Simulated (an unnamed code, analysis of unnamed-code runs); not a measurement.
# A defect in a sheet: V_Ge in monolayer GeS

We look for the structure, spin, formation energy and gap states of neutral V_Ge in monolayer GeS. Model: a cell of 48 host atoms with 1 Ge taken out.

Method: plane-wave PAW DFT, PBE; supercells relaxed in a periodic cell with vacuum, the primitive cell and the final single points with the Coulomb interaction cut along the normal, in the unnamed code.

## 1. The structure

The cell holds 47 atoms: 23 Ge and 24 S. Its edges and angles: a = 13.585 Å, b = 14.557 Å, c = 32.000 Å, α = 90.0°, β = 90.0°, γ = 90.0°. It derives from GeS (GeS monolayer (from Pnma)), repeated 3×4×1. Vacuum lies along c. Nearest the centre at fractional (0.501, 0.375, 0.540): S23 at 2.42 Å, S22 at 2.46 Å, S19 at 2.46 Å, S7 at 3.42 Å, S3 at 3.42 Å, Ge25 at 3.64 Å, Ge18 at 3.64 Å, Ge24 at 3.88 Å.

As a file:

```xyz
47
Lattice="13.5851 0.0000 0.0000 0.0000 14.5566 0.0000 0.0000 0.0000 32.0000" Properties=species:S:1:pos:R:3
Ge    0.0173    0.0000   14.7144
Ge    2.2815    1.8196   17.2856
S     3.9224    3.6392   17.0574
S     1.6582    1.8196   14.9426
Ge    0.0173    3.6392   14.7144
Ge    2.2815    5.4587   17.2856
S     3.9224    7.2783   17.0574
S     1.6582    5.4587   14.9426
Ge    0.0173    7.2783   14.7144
Ge    2.2815    9.0979   17.2856
S     3.9224   10.9175   17.0574
S     1.6582    9.0979   14.9426
Ge    0.0173   10.9175   14.7144
Ge    2.2815   12.7370   17.2856
S     3.9224   14.5566   17.0574
S     1.6582   12.7370   14.9426
Ge    4.5457    0.0000   14.7144
Ge    6.8099    1.8196   17.2856
S     8.4508    3.6392   17.0574
S     6.1866    1.8196   14.9426
Ge    4.5457    3.6392   14.7144
S     8.4508    7.2783   17.0574
S     6.1866    5.4587   14.9426
Ge    4.5457    7.2783   14.7144
Ge    6.8099    9.0979   17.2856
S     8.4508   10.9175   17.0574
S     6.1866    9.0979   14.9426
Ge    4.5457   10.9175   14.7144
Ge    6.8099   12.7370   17.2856
S     8.4508   14.5566   17.0574
S     6.1866   12.7370   14.9426
Ge    9.0741    0.0000   14.7144
Ge   11.3383    1.8196   17.2856
S    12.9791    3.6392   17.0574
S    10.7150    1.8196   14.9426
Ge    9.0741    3.6392   14.7144
Ge   11.3383    5.4587   17.2856
S    12.9791    7.2783   17.0574
S    10.7150    5.4587   14.9426
Ge    9.0741    7.2783   14.7144
Ge   11.3383    9.0979   17.2856
S    12.9791   10.9175   17.0574
S    10.7150    9.0979   14.9426
Ge    9.0741   10.9175   14.7144
Ge   11.3383   12.7370   17.2856
S    12.9791   14.5566   17.0574
S    10.7150   12.7370   14.9426
```

The cell's shortest repeat is 13.6 Å.

## 2. The perfect sheet

One layer is cut from the bulk crystal and relaxed, atoms and in-plane cell, with the Coulomb interaction cut along the normal so that the layer doesn't feel its images.

File cell/input.yaml:

```yaml
crystal:
  lattice:
    - [4.299, 0.0, 0.0]
    - [0.0, 3.646, 0.0]
    - [0.0, 0.0, 26.68104]
  atoms:
    - { symbol: Ge, position: [0.0, 0.0, 0.4497576] }
    - { symbol: Ge, position: [0.5, 0.5, 0.5502424] }
    - { symbol: S, position: [0.87, 1.0, 0.5390862] }
    - { symbol: S, position: [0.37, 0.5, 0.4609138] }
  periodic: [true, true, false]
basis:
  ecutwfc: 420
  xc_grid: 2
hamiltonian:
  xc: pbe
  pseudopotentials: { kind: paw, paw: { folder: soft_1 } }
kpoints:
  mp_grid: { grid: [8, 9, 1] }
scf:
  occupations: { method: fermi_dirac, width: 0.02 }
  max_iter: 100
relax:
  f_tol: 0.005
  max_steps: 60
  cell: {}
output:
  forces: true
checkpoint:
  write: "../cell.run"
  compress: false
  write_wavefunctions: false
  write_every: 100000
```

Launch:

```console
$ dft run input.yaml --threads 32 --pin off --max-ram 84787MiB --backend cuda --events-out ev --progress --plain --runs-dir out --max-vram 78GiB
```

Numbers of over 12 decimals in the logs are rounded to 6 here.

Output:

```text
Warning: crystal.periodic: the lattice vector that does not repeat stood 0.000° off the slab's normal, 26.681 Å along it as the deck builds it. The run solves the slab on a vector along the normal, 29 [...]
crystal.periodic: the lattice vector that does not repeat stood 0.000° off the slab's normal, 26.681 Å along it as the deck builds it. The run solves the slab on a vector along the normal, 29.162 Å lo [...]
Engine: dft, aarch64-unknown-linux-gnu
[...]
Pseudopotential: Ge, paw, valence charge 14, recommended cutoff 420 eV (normal), soft_1/Ge.paw
Pseudopotential: S, paw, valence charge 6, recommended cutoff 420 eV (normal), soft_1/S.paw
Functional definition: PBE
[...]
Crystal: 4 atoms, lattice volume = 457.091 Å³
Basis set: ecut = 420 eV, 8971 PW (Γ), exchange–correlation on 60×50×400 points (8 copies of the dense FFT grid, shifted against one another)
Bands: 24, of which v1, the nominal top of the filled ones, is band 20 counted from 1 (19 counted from 0)
[...]
Space group: Pmn21 (ITA 31), of the structure as read, at distance tolerance 7.7e-5 Å
[...]
basis re-selected at this cell: Δ(F+E_penalty+E_count) = -9.426e-4 eV, ΔP = +0.006 N/m vs the last step (what re-selecting the basis moved, of the pressure what is left beyond the Pulay correction tha [...]
SCF converged after 6 iterations
Free energy (F): -10395.049143 eV
[...]
Fermi energy:    -4.213725 eV
--- Per-component energies (eV) ---
[...]
--- Forces (eV/Å), atoms counted from 1 ---
[...]
--- 2D stress c σ (N/m, compression-positive) ---
[...]
P = ½ c Tr σ = 0.0071 N/m
--- Band table (eV; the first three rows and the last of 25) ---
[...]
--- Relaxed structure (8 steps of the walk, 8 accepted, 1 SCFs on fresh bases) ---
[...]
```

Elapsed: 5.3 s, on 1 × NVIDIA GB200 with 32 threads of Arm Neoverse V2, shared host; peak memory 1.1 GiB.

The in-plane vectors went from 4.299 and 3.646 Å, as in the bulk, to 4.528 and 3.639 Å; the layer is 2.57 Å thick between its outer atoms.

## 3. Does the sheet stay flat and symmetric?

The defect-free supercell is relaxed from atoms displaced by 0.08 Å at random. A buckling or a charge-density wave of the sheet itself would otherwise be counted to the defect.

File pristine.relax/input.yaml:

```yaml
crystal:
  lattice:
    - [13.5851453217, 0.0, 0.0]
    - [0.0, 14.5566102483, 0.0]
    - [0.0, 0.0, 15.0]
  atoms:
    - { symbol: Ge, position: [0.0012744228, 0.0, 0.4142913989] }
    - { symbol: Ge, position: [0.1679410895, 0.125, 0.5857086011] }
    - { symbol: S, position: [0.2887255772, 0.25, 0.5704902518] }
    - { symbol: S, position: [0.1220589105, 0.125, 0.4295097482] }
[... 38 atom lines left out ...]
    - { symbol: S, position: [0.9553922438, 0.75, 0.5704902518] }
    - { symbol: S, position: [0.7887255772, 0.625, 0.4295097482] }
    - { symbol: Ge, position: [0.6679410895, 0.75, 0.4142913989] }
    - { symbol: Ge, position: [0.8346077562, 0.875, 0.5857086011] }
    - { symbol: S, position: [0.9553922438, 1.0, 0.5704902518] }
    - { symbol: S, position: [0.7887255772, 0.875, 0.4295097482] }
basis:
  ecutwfc: 420
  xc_grid: 2
hamiltonian:
  xc: pbe
  pseudopotentials: { kind: paw, paw: { folder: soft_1 } }
kpoints:
  mp_grid: { grid: [1, 1, 1] }
scf:
  occupations: { method: fermi_dirac, width: 0.01 }
  max_iter: 100
output:
  forces: true
relax:
  f_tol: 0.015
  max_steps: 100
  random_displacement: { amplitude: 0.08, seed: 4156 }
```

Output:

```text
[...]
Crystal: 48 atoms, lattice volume = 2966.305 Å³
Basis set: ecut = 420 eV, 58051 PW (Γ), exchange–correlation on 192×200×216 points (8 copies of the dense FFT grid, shifted against one another)
Bands: 288, of which v1, the nominal top of the filled ones, is band 240 counted from 1 (239 counted from 0)
[...]
k-points: 1
[...]
SCF iter   7: F=-124740.028079 eV  HF=-124740.028082 eV  |F-HF|=3.70e-6  |Δ(HF+E_count)|=   8.78e-6  Δρ=1.48e-5  dr2=1.14e-5  ethr=1.42e-8  ⟨swp⟩=4.0  Hψ=769  notcnv=0
SCF 2 converged in 7 iterations: F = -124740.028079 eV  dr2 = 1.14e-5
[...]
SCF 4 converged in 7 iterations: F = -124740.260406 eV  dr2 = 4.07e-8
relax step   4: F+E_penalty+E_count = -124740.26040624 eV  Δ(F+E_penalty+E_count) = -3.041e-3 eV  max|allowed force component| = 4.753e-3 eV/Å  Δτ_max = 0.0202 Å  (7 SCF iters, accepted)
SCF converged after 7 iterations
[...]
--- Relaxed structure (4 steps of the walk, 4 accepted, 0 SCFs on fresh bases) ---
[...]
```

It took 3 s on 1 × NVIDIA GB200 with 32 threads; peak memory 1.4 GiB; 11 s of CPU time.

At the zone centre alone the symmetric supercell lies within 8 meV an atom of the primitive cell's dense mesh.

It ends 0.008 eV below the symmetric cell, so the symmetric sheet is kept as the host.

## 4. Band edges against the vacuum level

With the interaction cut along the normal, the potential far from the sheet is the zero of energy, so band edges and defect states of different cells share one scale, as long as a cell has no dipole along the normal.

File host/input.yaml:

```yaml
crystal:
  lattice:
    - [4.5283817739, 0.0, 0.0]
    - [0.0, 3.6391525621, 0.0]
    - [0.0, 0.0, 32.0]
  atoms:
    - { symbol: Ge, position: [0.0038232685, 0.0, 0.4598240933] }
    - { symbol: Ge, position: [0.5038232685, 0.5, 0.5401759067] }
    - { symbol: S, position: [0.8661767315, 1.0, 0.5330423055] }
    - { symbol: S, position: [0.3661767315, 0.5, 0.4669576945] }
  periodic: [true, true, false]
basis:
  ecutwfc: 420
  xc_grid: 2
hamiltonian:
  xc: pbe
  pseudopotentials: { kind: paw, paw: { folder: soft_1 } }
kpoints:
  mp_grid: { grid: [3, 4, 1] }
  band_path: { path: [VBM, CBM], npoints: 1 }
scf:
  occupations: { method: fixed }
  max_iter: 100
output:
  forces: true
  eigenvalues: true
  write_potential: true
  volumetric_format: npy
```

Output:

```text
[...]
Crystal: 4 atoms, lattice volume = 527.343 Å³
Basis set: ecut = 420 eV, 10341 PW (Γ), exchange–correlation on 64×50×432 points (8 copies of the dense FFT grid, shifted against one another)
Bands: 24, of which v1, the nominal top of the filled ones, is band 20 counted from 1 (19 counted from 0)
[...]
k-points: 6 of 12 (time reversal used)
[...]
SCF iter   2: F=—  HF=-10395.052318 eV  |F-HF|=—  |Δ(HF+E_count)|=   4.85e-1  Δρ=7.26e-3  dr2=2.27e-1  ethr=3.10e-3  ⟨swp⟩=3.8  Hψ=302  notcnv=0  defer=12
[...]
SCF iter   7: F=—  HF=-10395.020976 eV  |F-HF|=—  |Δ(HF+E_count)|=   6.38e-5  Δρ=1.00e-5  dr2=5.44e-7  ethr=3.52e-8  ⟨swp⟩=2.2  Hψ=268  notcnv=0  defer=12
SCF iter   8: F=-10395.020976 eV  HF=-10395.020976 eV  |F-HF|=4.19e-8  |Δ(HF+E_count)|=   4.00e-7  Δρ=3.91e-6  dr2=4.26e-8  ethr=2.50e-10  ⟨swp⟩=23.7  Hψ=1905  notcnv=0
SCF 1 converged in 8 iterations: F = -10395.020976 eV  dr2 = 4.26e-8
[...]
SCF converged after 8 iterations
Free energy (F): -10395.020976 eV
[...]
Fermi energy:    -5.108796 eV
[...]
--- Forces (eV/Å), atoms counted from 1 ---
[...]
--- Band table (eV; the first three rows and the last of 6) ---
[...]
```

The job ended after 2.5 s (1 × NVIDIA GB200 with 32 threads; peak memory 1.5 GiB; 9.9 s of CPU time).

The column dr2 measures how far the density is from self-consistency, as an energy; F and HF (Harris–Foulkes) agree once it is small.

The band edges were searched for over the zone, on the density of this mesh. The valence top lies 5.11 eV and the conduction bottom 3.34 eV below the vacuum level: a gap of 1.77 eV.

## 5. Relaxing the neutral defect

Atoms start from random displacements, so no symmetry is imposed. The relaxation runs in a plain periodic cell, 17 Å high against 32 Å with the cut-off, with 14 Å between the perfect sheet and its image; that is cheaper, but a defect with a dipole feels the field of its images there. Several total moments are run in turn (0 without spin polarisation, the others held), because an open shell can settle in more than one spin state.

File q0.relax/input.yaml:

```yaml
crystal:
  lattice:
    - [13.58514532, 0.0, 0.0]
    - [0.0, 14.55661025, 0.0]
    - [0.0, 0.0, 17.0]
  atoms:
    - { symbol: Ge, position: [0.00127442, 0.0, 0.42437476] }
    - { symbol: Ge, position: [0.16794109, 0.125, 0.57562524] }
    - { symbol: S, position: [0.28872558, 0.25, 0.56219728] }
    - { symbol: S, position: [0.12205891, 0.125, 0.43780272] }
    - { symbol: Ge, position: [0.00127442, 0.25, 0.42437476] }
    - { symbol: Ge, position: [0.16794109, 0.375, 0.57562524] }
    - { symbol: S, position: [0.28872558, 0.5, 0.56219728] }
    - { symbol: S, position: [0.12205891, 0.375, 0.43780272] }
    - { symbol: Ge, position: [0.00127442, 0.5, 0.42437476] }
    - { symbol: Ge, position: [0.16794109, 0.625, 0.57562524] }
    - { symbol: S, position: [0.28872558, 0.75, 0.56219728] }
    - { symbol: S, position: [0.12205891, 0.625, 0.43780272] }
    - { symbol: Ge, position: [0.00127442, 0.75, 0.42437476] }
    - { symbol: Ge, position: [0.16794109, 0.875, 0.57562524] }
    - { symbol: S, position: [0.28872558, 1.0, 0.56219728] }
    - { symbol: S, position: [0.12205891, 0.875, 0.43780272] }
    - { symbol: Ge, position: [0.33460776, 0.0, 0.42437476] }
    - { symbol: Ge, position: [0.50127442, 0.125, 0.57562524] }
    - { symbol: S, position: [0.62205891, 0.25, 0.56219728] }
    - { symbol: S, position: [0.45539224, 0.125, 0.43780272] }
    - { symbol: Ge, position: [0.33460776, 0.25, 0.42437476] }
    - { symbol: S, position: [0.62205891, 0.5, 0.56219728] }
    - { symbol: S, position: [0.45539224, 0.375, 0.43780272] }
    - { symbol: Ge, position: [0.33460776, 0.5, 0.42437476] }
    - { symbol: Ge, position: [0.50127442, 0.625, 0.57562524] }
    - { symbol: S, position: [0.62205891, 0.75, 0.56219728] }
    - { symbol: S, position: [0.45539224, 0.625, 0.43780272] }
    - { symbol: Ge, position: [0.33460776, 0.75, 0.42437476] }
    - { symbol: Ge, position: [0.50127442, 0.875, 0.57562524] }
    - { symbol: S, position: [0.62205891, 1.0, 0.56219728] }
    - { symbol: S, position: [0.45539224, 0.875, 0.43780272] }
    - { symbol: Ge, position: [0.66794109, 0.0, 0.42437476] }
    - { symbol: Ge, position: [0.83460776, 0.125, 0.57562524] }
    - { symbol: S, position: [0.95539224, 0.25, 0.56219728] }
    - { symbol: S, position: [0.78872558, 0.125, 0.43780272] }
    - { symbol: Ge, position: [0.66794109, 0.25, 0.42437476] }
    - { symbol: Ge, position: [0.83460776, 0.375, 0.57562524] }
    - { symbol: S, position: [0.95539224, 0.5, 0.56219728] }
    - { symbol: S, position: [0.78872558, 0.375, 0.43780272] }
    - { symbol: Ge, position: [0.66794109, 0.5, 0.42437476] }
    - { symbol: Ge, position: [0.83460776, 0.625, 0.57562524] }
    - { symbol: S, position: [0.95539224, 0.75, 0.56219728] }
    - { symbol: S, position: [0.78872558, 0.625, 0.43780272] }
    - { symbol: Ge, position: [0.66794109, 0.75, 0.42437476] }
    - { symbol: Ge, position: [0.83460776, 0.875, 0.57562524] }
    - { symbol: S, position: [0.95539224, 1.0, 0.56219728] }
    - { symbol: S, position: [0.78872558, 0.875, 0.43780272] }
basis:
  ecutwfc: 420
  xc_grid: 2
hamiltonian:
  xc: pbe
  pseudopotentials: { kind: paw, paw: { folder: soft_1 } }
kpoints:
  mp_grid: { grid: [1, 1, 1] }
scf:
  occupations: { method: fixed }
  max_iter: 100
output:
  forces: true
relax:
  f_tol: 0.03
  max_steps: 80
  random_displacement: { amplitude: 0.08, seed: 4106 }
```

Output:

```text
[... repeated set-up lines and file paths are left out, and long positions are rounded to six places ...]
[...]
Crystal: 47 atoms, lattice volume = 3361.812 Å³
Basis set: ecut = 420 eV, 65757 PW (Γ), exchange–correlation on 192×200×240 points (8 copies of the dense FFT grid, shifted against one another)
Bands: 280, of which v1, the nominal top of the filled ones, is band 233 counted from 1 (232 counted from 0)
Symmetry: 1 space group operations
k-points: 1
[...]
SCF iter   1: F=—  HF=-120448.722544 eV  |F-HF|=—  |Δ(HF+E_count)|=         —  Δρ=2.05e-2  dr2=2.64e1  ethr=3.10e-3  ⟨swp⟩=5.0  Hψ=894  notcnv=0  defer=41
[...]
SCF iter   2: F=—  HF=-120443.091775 eV  |F-HF|=—  |Δ(HF+E_count)|=    5.63e0  Δρ=1.14e-2  dr2=9.73e0  ethr=3.10e-3  ⟨swp⟩=3.0  Hψ=422  notcnv=0  defer=43
[...]
SCF iter  14: F=-120442.311887 eV  HF=-120442.311893 eV  |F-HF|=5.90e-6  |Δ(HF+E_count)|=   5.43e-6  Δρ=9.77e-6  dr2=7.60e-6  ethr=4.83e-9  ⟨swp⟩=4.0  Hψ=715  notcnv=0
SCF 1 converged in 14 iterations: F = -120442.311887 eV  dr2 = 7.60e-6
[...]
relax step   1: F+E_penalty+E_count = -120442.31188737 eV  Δ(F+E_penalty+E_count) = +0.000e0 eV  max|allowed force component| = 1.227e0 eV/Å  Δτ_max = 0.0000 Å  (14 SCF iters, dr2 threshold 2.25e-5 eV, accepted)
[...]
iter 1 solved again at ethr=1.49e-4 eV; its pass at ethr=3.10e-3 eV (dr2=6.93e-1 eV) is discarded
[...]
SCF iter   2: F=—  HF=-120443.527292 eV  |F-HF|=—  |Δ(HF+E_count)|=   1.13e-1  Δρ=2.17e-3  dr2=2.32e-1  ethr=1.48e-4  ⟨swp⟩=3.0  Hψ=323  notcnv=0  defer=45
[...]
SCF iter   8: F=-120443.502854 eV  HF=-120443.502868 eV  |F-HF|=1.44e-5  |Δ(HF+E_count)|=   2.70e-5  Δρ=2.88e-5  dr2=4.55e-5  ethr=2.02e-8  ⟨swp⟩=3.0  Hψ=893  notcnv=0
SCF 2 converged in 8 iterations: F = -120443.502854 eV  dr2 = 4.55e-5
relax step   2: F+E_penalty+E_count = -120443.50285379 eV  Δ(F+E_penalty+E_count) = -1.191e0 eV  max|allowed force component| = 3.297e-1 eV/Å  Δτ_max = 0.1945 Å  (8 SCF iters, dr2 threshold 9.42e-5 eV, accepted)
[...]
SCF iter   1: F=—  HF=-120443.806902 eV  |F-HF|=—  |Δ(HF+E_count)|=         —  Δρ=4.78e-3  dr2=5.74e-1  ethr=2.97e-3  ⟨swp⟩=4.0  Hψ=608  notcnv=0  defer=42
[...]
SCF 3 converged in 9 iterations: F = -120443.752110 eV  dr2 = 3.46e-6
[...]
SCF 4 converged in 8 iterations: F = -120443.848636 eV  dr2 = 3.33e-6
[...]
SCF 5 converged in 8 iterations: F = -120443.915879 eV  dr2 = 1.12e-5
[...]
SCF 6 converged in 8 iterations: F = -120443.928467 eV  dr2 = 2.18e-6
[...]
SCF 7 converged in 9 iterations: F = -120443.921324 eV  dr2 = 6.84e-7
[...]
SCF 8 converged in 10 iterations: F = -120443.935954 eV  dr2 = 5.57e-8
[...]
SCF converged after 10 iterations
[...]
[... 1 atom left out ...]
  atom  36  Ge     0.00759831     0.00639884    -0.00983217
  [... 11 atoms left out ...]
  max |Σ_I F_I| component: 1.83e-5 eV/Å
--- Relaxed structure (8 steps of the walk, 7 accepted, 0 SCFs on fresh bases) ---
  F+E_penalty+E_count = -120443.93595373 eV   max|allowed force component| = 2.704e-2 eV/Å
  atoms:
    - { symbol: Ge, position: [0.007344, 0.003363, 0.423937] }
    - { symbol: Ge, position: [0.161708, 0.124709, 0.590484] }
    - { symbol: S, position: [0.282830, 0.250016, 0.586752] }
    [... 3 atoms left out ...]
    - { symbol: S, position: [0.282909, 0.501971, 0.586806] }
    [... 10 atoms left out ...]
    - { symbol: Ge, position: [0.525455, 0.130343, 0.577957] }
    - { symbol: S, position: [0.638685, 0.248471, 0.549917] }
    [... 1 atom left out ...]
    - { symbol: Ge, position: [0.328978, 0.256345, 0.450156] }
    - { symbol: S, position: [0.638494, 0.503414, 0.549707] }
    - { symbol: S, position: [0.442001, 0.375997, 0.459052] }
    - { symbol: Ge, position: [0.328937, 0.495687, 0.450212] }
    - { symbol: Ge, position: [0.525476, 0.621634, 0.577937] }
    [... 10 atoms left out ...]
    - { symbol: Ge, position: [0.664983, 0.248886, 0.412622] }
    [... 11 atoms left out ...]
```

Run time: 4.7 s. Hardware: 1 × NVIDIA GB200 with 32 threads; peak memory 1.5 GiB; 20 s of CPU time.

In the next tables energies count from the displaced start, and moves from the positions in the input.

(Continued in part 2 of 2.)

[Logs are printed without paths, hosts, clocks, repeated set-up lines and the standing remarks that a program may print on its own settings, such as how far it seeks lower states.]

[Hosts, paths, dates, database ids (printed as entryN), source tags and the programs' standing remarks are cut or masked in the printed files.]

[Maps of the electrostatic potential energy from the unnamed code leave out the sawtooth potential of an applied field or a dipole correction, so their vacuum need not be flat.]
